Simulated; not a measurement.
# Magnetic state of CeB2C2 from several starts, part 3 of 3

Aim: find out whether CeB2C2 carries moments, and which collinear order costs least.

Plane-wave spin-polarised DFT; first run at PBE with U = 6 eV on Ce f; each input names its own settings.

So far, largest site moment (μB): step 2 (start 1: ferro ++) 0.973; step 3 (order 2, typed as antiferro +−) 0.975; step 4 (start 3: antiferro q=(0,1/2,0) +−+−) 0.975; step 5 (order 4, typed as antiferro q=(1/2,1/2,1/2) +−+−) 0.967.

In doubt: a part-filled 4f shell, where there is one, can sit in one of many states (step 7), so energies may not be the lowest and differences between runs may mislead; couplings from runs with rigid moments are approximate, which bears on exchange couplings and what follows from them; derivatives with an open 4f shell can jump between states (in some of the runs), which bears on exchange couplings and what follows from them.

**6. Order 5, typed as antiferro q=(0,1/2,1/2) +−+−**

Level of this step: PBE with U = 6 eV on Ce f; plane-wave spin-polarised DFT, collinear, default PAW files, self-consistent single point.

To compare like with like, the orbital state of the lowest run so far is carried over.

The cell is doubled to 20 atoms to hold this order.

This run holds the same structure in another cell (a 10.792 → 5.396 Å, b 7.631 → 10.792 Å, α 54.8 → 35.5°, β 35.5 → 90.0°, γ 45.0 → 90.0°).

Input file input.yaml:

```yaml
crystal:
  lattice:
    - [5.3958, 0.0, 0.0]
    - [0.0, 10.7916, 0.0]
    - [0.0, 5.3958, 3.8442]
  atoms:
    - { symbol: Ce, position: [0.0, 0.0, 0.0], spin: 1.0 }
    - { symbol: Ce, position: [0.0, 0.5, 0.0], spin: -1.0 }
    - { symbol: Ce, position: [0.5, 0.25, 0.0], spin: 1.0 }
    - { symbol: Ce, position: [0.5, 0.75, 0.0], spin: -1.0 }
    - { symbol: B, position: [0.361, 0.1805, 0.5] }
    - { symbol: B, position: [0.361, 0.6805, 0.5] }
    - { symbol: B, position: [0.139, 0.9305, 0.5] }
    - { symbol: B, position: [0.139, 0.4305, 0.5] }
    - { symbol: B, position: [0.639, 0.8195, 0.5] }
    - { symbol: B, position: [0.639, 0.3195, 0.5] }
    - { symbol: B, position: [0.861, 0.0695, 0.5] }
    - { symbol: B, position: [0.861, 0.5695, 0.5] }
    - { symbol: C, position: [0.16, 0.08, 0.5] }
    - { symbol: C, position: [0.16, 0.58, 0.5] }
    - { symbol: C, position: [0.34, 0.83, 0.5] }
    - { symbol: C, position: [0.34, 0.33, 0.5] }
    - { symbol: C, position: [0.84, 0.92, 0.5] }
    - { symbol: C, position: [0.84, 0.42, 0.5] }
    - { symbol: C, position: [0.66, 0.17, 0.5] }
    - { symbol: C, position: [0.66, 0.67, 0.5] }
magnetization:
  spin_polarized: true
kpoints:
  mp_grid: { grid: [6, 6, 12] }
hamiltonian:
  xc: pbe
  hubbard:
    occupation_matrices:
      a0_more:
        matrix:
          - [0.5615, 0.0063, -0.0817, 0.0272, -0.0144, 0.1565, 0.4532]
          - [0.0063, 0.0061, -0.0009, 0.0005, 0.0003, 0.0017, 0.0059]
          - [-0.0817, -0.0009, 0.018, -0.0037, 0.002, -0.0223, -0.0666]
          - [0.0272, 0.0005, -0.0037, 0.017, 0.0025, 0.0077, 0.0223]
          - [-0.0144, 0.0003, 0.002, 0.0025, 0.0193, -0.0041, -0.0118]
          - [0.1565, 0.0017, -0.0223, 0.0077, -0.0041, 0.0485, 0.1279]
          - [0.4532, 0.0059, -0.0666, 0.0223, -0.0118, 0.1279, 0.3747]
      a0_less:
        matrix:
          - [0.0045, 0.0, 0.0, 0.0, 0.0, -0.0001, -0.0003]
          - [0.0, 0.0056, 0.0, 0.0, 0.0, 0.0, 0.0006]
          - [0.0, 0.0, 0.0057, 0.0, 0.0, 0.0007, 0.0]
          - [0.0, 0.0, 0.0, 0.0135, 0.003, 0.0, -0.0001]
          - [0.0, 0.0, 0.0, 0.003, 0.0167, 0.0, -0.0001]
          - [-0.0001, 0.0, 0.0007, 0.0, 0.0, 0.0042, 0.0]
          - [-0.0003, 0.0006, 0.0, -0.0001, -0.0001, 0.0, 0.004]
      a1_more:
        matrix:
          - [0.5615, -0.0817, 0.0063, -0.0272, -0.0144, -0.4532, -0.1565]
          - [-0.0817, 0.018, -0.0009, 0.0037, 0.002, 0.0666, 0.0223]
          - [0.0063, -0.0009, 0.0061, -0.0005, 0.0003, -0.0059, -0.0017]
          - [-0.0272, 0.0037, -0.0005, 0.017, -0.0025, 0.0223, 0.0077]
          - [-0.0144, 0.002, 0.0003, -0.0025, 0.0193, 0.0118, 0.0041]
          - [-0.4532, 0.0666, -0.0059, 0.0223, 0.0118, 0.3747, 0.1279]
          - [-0.1565, 0.0223, -0.0017, 0.0077, 0.0041, 0.1279, 0.0485]
      a1_less:
        matrix:
          - [0.0045, 0.0, 0.0, 0.0, 0.0, 0.0003, 0.0001]
          - [0.0, 0.0057, 0.0, 0.0, 0.0, 0.0, -0.0007]
          - [0.0, 0.0, 0.0056, 0.0, 0.0, -0.0006, 0.0]
          - [0.0, 0.0, 0.0, 0.0135, -0.003, -0.0001, 0.0]
          - [0.0, 0.0, 0.0, -0.003, 0.0167, 0.0001, 0.0]
          - [0.0003, 0.0, -0.0006, -0.0001, 0.0001, 0.004, 0.0]
          - [0.0001, -0.0007, 0.0, 0.0, 0.0, 0.0, 0.0042]
    sites:
      - { site: 0, l: f, u_eff: 6.0, starting_ns: [{ spin: up, occupation_matrix: a0_more }, { spin: down, occupation_matrix: a0_less }] }
      - { site: 1, l: f, u_eff: 6.0, starting_ns: [{ spin: up, occupation_matrix: a0_less }, { spin: down, occupation_matrix: a0_more }] }
      - { site: 2, l: f, u_eff: 6.0, starting_ns: [{ spin: up, occupation_matrix: a1_more }, { spin: down, occupation_matrix: a1_less }] }
      - { site: 3, l: f, u_eff: 6.0, starting_ns: [{ spin: up, occupation_matrix: a1_less }, { spin: down, occupation_matrix: a1_more }] }
scf:
  occupations: { method: fermi_dirac, width: 0.1 }
  lower_state_search: "off"
checkpoint:
  write: ground.run
  compress: false
  write_wavefunctions: false
  write_every: 100000
```

Launch:

```sh
dft run input.yaml --threads 4 --pin off --max-ram 15360MiB --backend cpu --events-out ev --progress --plain --runs-dir out
```

Numbers of over 12 decimals in the logs are rounded to 6 here.

Output:

```text
Warning: crystal.symmetry: narrowed to the stabiliser of the occupation matrices — unitary ops 4 → 1, anti-unitary 4 → 1; lowered by the specified shells (site 0, l: f), (site 1, l: f), (site 2, l: f), (site 3, l: f); largest admitted image defect 2.2e-16, smallest excluded 6.1e-1 — at a splitting's scale: the group the occupation matrices' own texture admits
[...]
Bands: 88, of which v1, the nominal top of the filled ones, is band 52 counted from 1 (51 counted from 0)
Initial density: handed on by an earlier stage of this run
Starting moments: Σ|m| = 4 μB on 4 of 20 sites; this step starts from the density that it was given
the translation (0, 0.5, 0) carries every atom to within crystal.symmetry.tolerance of an atom of its element with the starting moment reversed, but both spin channels are solved: the dense FFT box has an odd point count along it
[key lines of the parts left out:]
SCF converged after 15 iterations
Magnetization: 0.0000 μB (52.0000 up, 52.0000 down)
Free energy (F): -29562.146623 eV
Fermi energy:    12.972184 eV
```

Run time: 12 min. Hardware: 4 threads of Arm Neoverse V1, shared host; peak memory 7.3 GiB.

The run was cut off at the time limit after its SCF loop had closed; no result of it is taken.

**7. Run 6 (ferro ++)**

An open shell under U can end in several orbital states, so this order is run again from the occupation matrices of the lowest run so far.

Input file input.yaml:

```yaml
crystal:
  lattice:
    - [5.3958, 0.0, 0.0]
    - [0.0, 5.3958, 0.0]
    - [0.0, 0.0, 3.8442]
  atoms:
    - { symbol: Ce, position: [0.0, 0.0, 0.0], spin: 1.0 }
    - { symbol: Ce, position: [0.5, 0.5, 0.0], spin: 1.0 }
    - { symbol: B, position: [0.361, 0.861, 0.5] }
    - { symbol: B, position: [0.139, 0.361, 0.5] }
    - { symbol: B, position: [0.639, 0.139, 0.5] }
    - { symbol: B, position: [0.861, 0.639, 0.5] }
    - { symbol: C, position: [0.16, 0.66, 0.5] }
    - { symbol: C, position: [0.34, 0.16, 0.5] }
    - { symbol: C, position: [0.84, 0.34, 0.5] }
    - { symbol: C, position: [0.66, 0.84, 0.5] }
magnetization:
  spin_polarized: true
kpoints:
  mp_grid: { grid: [6, 6, 10] }
hamiltonian:
  xc: pbe
  hubbard:
    occupation_matrices:
      a0_more:
        matrix:
          - [0.5615, 0.0063, -0.0817, 0.0272, -0.0144, 0.1565, 0.4532]
          - [0.0063, 0.0061, -0.0009, 0.0005, 0.0003, 0.0017, 0.0059]
          - [-0.0817, -0.0009, 0.018, -0.0037, 0.002, -0.0223, -0.0666]
          - [0.0272, 0.0005, -0.0037, 0.017, 0.0025, 0.0077, 0.0223]
          - [-0.0144, 0.0003, 0.002, 0.0025, 0.0193, -0.0041, -0.0118]
          - [0.1565, 0.0017, -0.0223, 0.0077, -0.0041, 0.0485, 0.1279]
          - [0.4532, 0.0059, -0.0666, 0.0223, -0.0118, 0.1279, 0.3747]
      a0_less:
        matrix:
          - [0.0045, 0.0, 0.0, 0.0, 0.0, -0.0001, -0.0003]
          - [0.0, 0.0056, 0.0, 0.0, 0.0, 0.0, 0.0006]
          - [0.0, 0.0, 0.0057, 0.0, 0.0, 0.0007, 0.0]
          - [0.0, 0.0, 0.0, 0.0135, 0.003, 0.0, -0.0001]
          - [0.0, 0.0, 0.0, 0.003, 0.0167, 0.0, -0.0001]
          - [-0.0001, 0.0, 0.0007, 0.0, 0.0, 0.0042, 0.0]
          - [-0.0003, 0.0006, 0.0, -0.0001, -0.0001, 0.0, 0.004]
      a1_more:
        matrix:
          - [0.5615, -0.0817, 0.0063, -0.0272, -0.0144, -0.4532, -0.1565]
          - [-0.0817, 0.018, -0.0009, 0.0037, 0.002, 0.0666, 0.0223]
          - [0.0063, -0.0009, 0.0061, -0.0005, 0.0003, -0.0059, -0.0017]
          - [-0.0272, 0.0037, -0.0005, 0.017, -0.0025, 0.0223, 0.0077]
          - [-0.0144, 0.002, 0.0003, -0.0025, 0.0193, 0.0118, 0.0041]
          - [-0.4532, 0.0666, -0.0059, 0.0223, 0.0118, 0.3747, 0.1279]
          - [-0.1565, 0.0223, -0.0017, 0.0077, 0.0041, 0.1279, 0.0485]
      a1_less:
        matrix:
          - [0.0045, 0.0, 0.0, 0.0, 0.0, 0.0003, 0.0001]
          - [0.0, 0.0057, 0.0, 0.0, 0.0, 0.0, -0.0007]
          - [0.0, 0.0, 0.0056, 0.0, 0.0, -0.0006, 0.0]
          - [0.0, 0.0, 0.0, 0.0135, -0.003, -0.0001, 0.0]
          - [0.0, 0.0, 0.0, -0.003, 0.0167, 0.0001, 0.0]
          - [0.0003, 0.0, -0.0006, -0.0001, 0.0001, 0.004, 0.0]
          - [0.0001, -0.0007, 0.0, 0.0, 0.0, 0.0, 0.0042]
    sites:
      - { site: 0, l: f, u_eff: 6.0, starting_ns: [{ spin: up, occupation_matrix: a0_more }, { spin: down, occupation_matrix: a0_less }] }
      - { site: 1, l: f, u_eff: 6.0, starting_ns: [{ spin: up, occupation_matrix: a1_more }, { spin: down, occupation_matrix: a1_less }] }
scf:
  occupations: { method: fermi_dirac, width: 0.1 }
  lower_state_search: "off"
checkpoint:
  write: ground.run
  compress: false
  write_wavefunctions: false
  write_every: 100000
```

Output:

```text
[...]
Crystal: 10 atoms, lattice volume = 111.923 Å³
Basis set: ecut = 420 eV, 2161 PW (Γ)
Bands: 37, of which v1, the nominal top of the filled ones, is band 26 counted from 1 (25 counted from 0)
Symmetry: 4 space group operations
k-points: 110 of 360
[...]
Starting moments: Σ|m| = 2 μB on 2 of 10 sites
[...]
k-point 1 ↑: bands = [... 22 lower, 10.3085, 10.6709, 11.1083, 11.1544, 12.2051, 12.8360, 14.0412, 14.4352, ... 15 higher]
  k-point 2 ↑: bands = [... 22 lower, 10.1599, 10.7492, 11.0642, 11.1000, 11.8400, 13.0586, 14.6843, 14.7311, ... 15 higher]
  k-point 109 ↓: bands = [... 22 lower, 9.8300, 9.8317, 13.1357, 13.1383, 15.6893, 15.7427, 16.5430, 16.5851, ... 15 higher]
Occupation matrices written to <dir>
[key lines of the parts left out:]
SCF converged after 16 iterations (14 of them on 37 bands)
Magnetization: 2.0875 μB (27.0437 up, 24.9563 down)
Free energy (F): -14781.076037 eV
Fermi energy:    12.985952 eV
```

Wall time 51 s (4 threads); peak memory 1.3 GiB.

The run ends ferromagnetic, with moments up to 0.973 μB.

It ends on the same state as the earlier run of this order.

**8. Energies of the orders**

Lowest of the starts tried; no proof of the ground state. Ranking, by row:

```csv
typed order,final state,order kept,energy over the lowest (meV an atom),energy (meV a magnetic atom),largest moment (μB),net moment (μB a cell),atoms
antiferro +-,antiferromagnetic,yes,0,0,0.975,0,10
"antiferro q=(0,1/2,0) +-+-",antiferromagnetic,yes,0.035,0.176,0.975,0,20
ferro ++,ferromagnetic,yes,0.131,0.657,0.973,2.088,10
"antiferro q=(1/2,1/2,1/2) +-+-",antiferromagnetic,yes,0.582,2.91,0.967,0,20
```

**9. Check by the couplings**

Couplings from a run on the lowest state (rigid moments), the nearest shells, then any above a tenth of the largest J:

| pair | distance (Å) | mean J (meV) | range within the shell (meV) |
| --- | --- | --- | --- |
| Ce–Ce | 3.82 | -0.00725 | 0.0054 |
| Ce–Ce | 3.84 | 0.0708 | 0 |
| Ce–Ce | 5.40 | 0.0218 | 0.015 |
| Ce–Ce | 5.42 | -0.0258 | 0.022 |
| Ce–Ce | 6.63 | 0.00659 | 0.0077 |
| Ce–Ce | 7.63 | -0.0108 | 0 |
| Ce–Ce | 7.69 | -0.119 | 0 |
| Ce–Ce | 8.53 | -0.00416 | 0 |
| Ce–Ce | 8.58 | -0.0175 | 0 |
| Ce–Ce | 9.39 | 0.00848 | 0.011 |

With E = −Σ J e·e over ordered pairs, summed pair by pair out to 11.48 Å, the orders cost (meV a magnetic atom):

| typed order | self-consistent | from the couplings |
| --- | --- | --- |
| antiferro +- | 0.0 | 0.0 |
| antiferro q=(0,1/2,0) +-+- | 0.2 | 0.4 |
| ferro ++ | 0.7 | 0.8 |
| antiferro q=(1/2,1/2,1/2) +-+- | 2.9 | 0.9 |

**10. What came out**

| Item | Value |
| --- | --- |
| lowest state found | antiferromagnetic (typed antiferro +−) |
| largest site moment in that state | 0.975 μB |
| net moment a cell in that state | 0 μB |
| next state | antiferromagnetic, 0.176 meV a magnetic atom higher |

**Reading.** Of the runs that finished, the antiferromagnetic state from the start «antiferro +−» lies lowest, with moments up to 0.975 μB, 0.18 meV a magnetic atom below the next, another antiferromagnetic state. The two lowest states lie so close that the mesh, the functional or spin–orbit coupling could swap them. The moments on Ce change by no more than 1 % between the orders, so they keep their size. A coupling run on the lowest state with moments reads a negative rotation (-0.17 meV a cell at q = (0.17, 0.17, -0.10) of its cell, a point of a coarse mesh), so another order, collinear or not, may lie lower; for orders in the ranking the self-consistent energies outweigh this reading. The couplings rank the orders as the self-consistent runs do; the largest miss is 2.02 meV, on an order at 2.91 meV. Not in the ranking, since the run did not finish: «antiferro q=(0,1/2,1/2) +−+−».

To bear in mind: The k meshes of the cells are not all equivalent, which blurs small differences. Only free energies at a smearing of 0.1 eV are compared; with states at the Fermi level the differences shift at zero width. Only 4 distinct collinear end states were compared; further patterns, canted and longer-period orders are not in the ranking. Computed site moments are spin alone, inside a sphere; measured ones hold the orbital part as well. The cell is a database entry; whether it is the phase that this substance takes at low temperature was not checked, so the results belong to this structure alone. The program's own search for lower states was off in the run that this rests on. Compounds of Ce, Sm and Yb can be of mixed valence; a U then imposes a local moment that the real crystal need not have. Open f shells have many stationary orbital fillings and no spin–orbit coupling acts here, so the state need not be the lowest and spin-only moments miss the orbital part.

Computed beside measured:

```
        quantity  measured  PBE with U = 6 eV on Ce f
moment (Ce) (μB)       1.5             0.98 (-35.0 %)
```

Measured values from arxiv:0710.1698 (2007).

How well it matches: The moment is off by -35.0 %. No cell relaxation is part of this session.

[Logs and program files are shortened in this print: banners, set-up blocks, solver, clock and traceback lines can be left out without a mark of their own.]

[Logs are printed without paths, hosts, clocks, repeated set-up lines and the standing remarks that a program may print on its own settings, such as how far it seeks lower states.]

[Hosts, paths, dates, database ids (printed as entryN), source tags and the programs' standing remarks are cut or masked in the printed files.]

[Where a cell is said to come from a database of computed structures, the database is the Materials Project.]
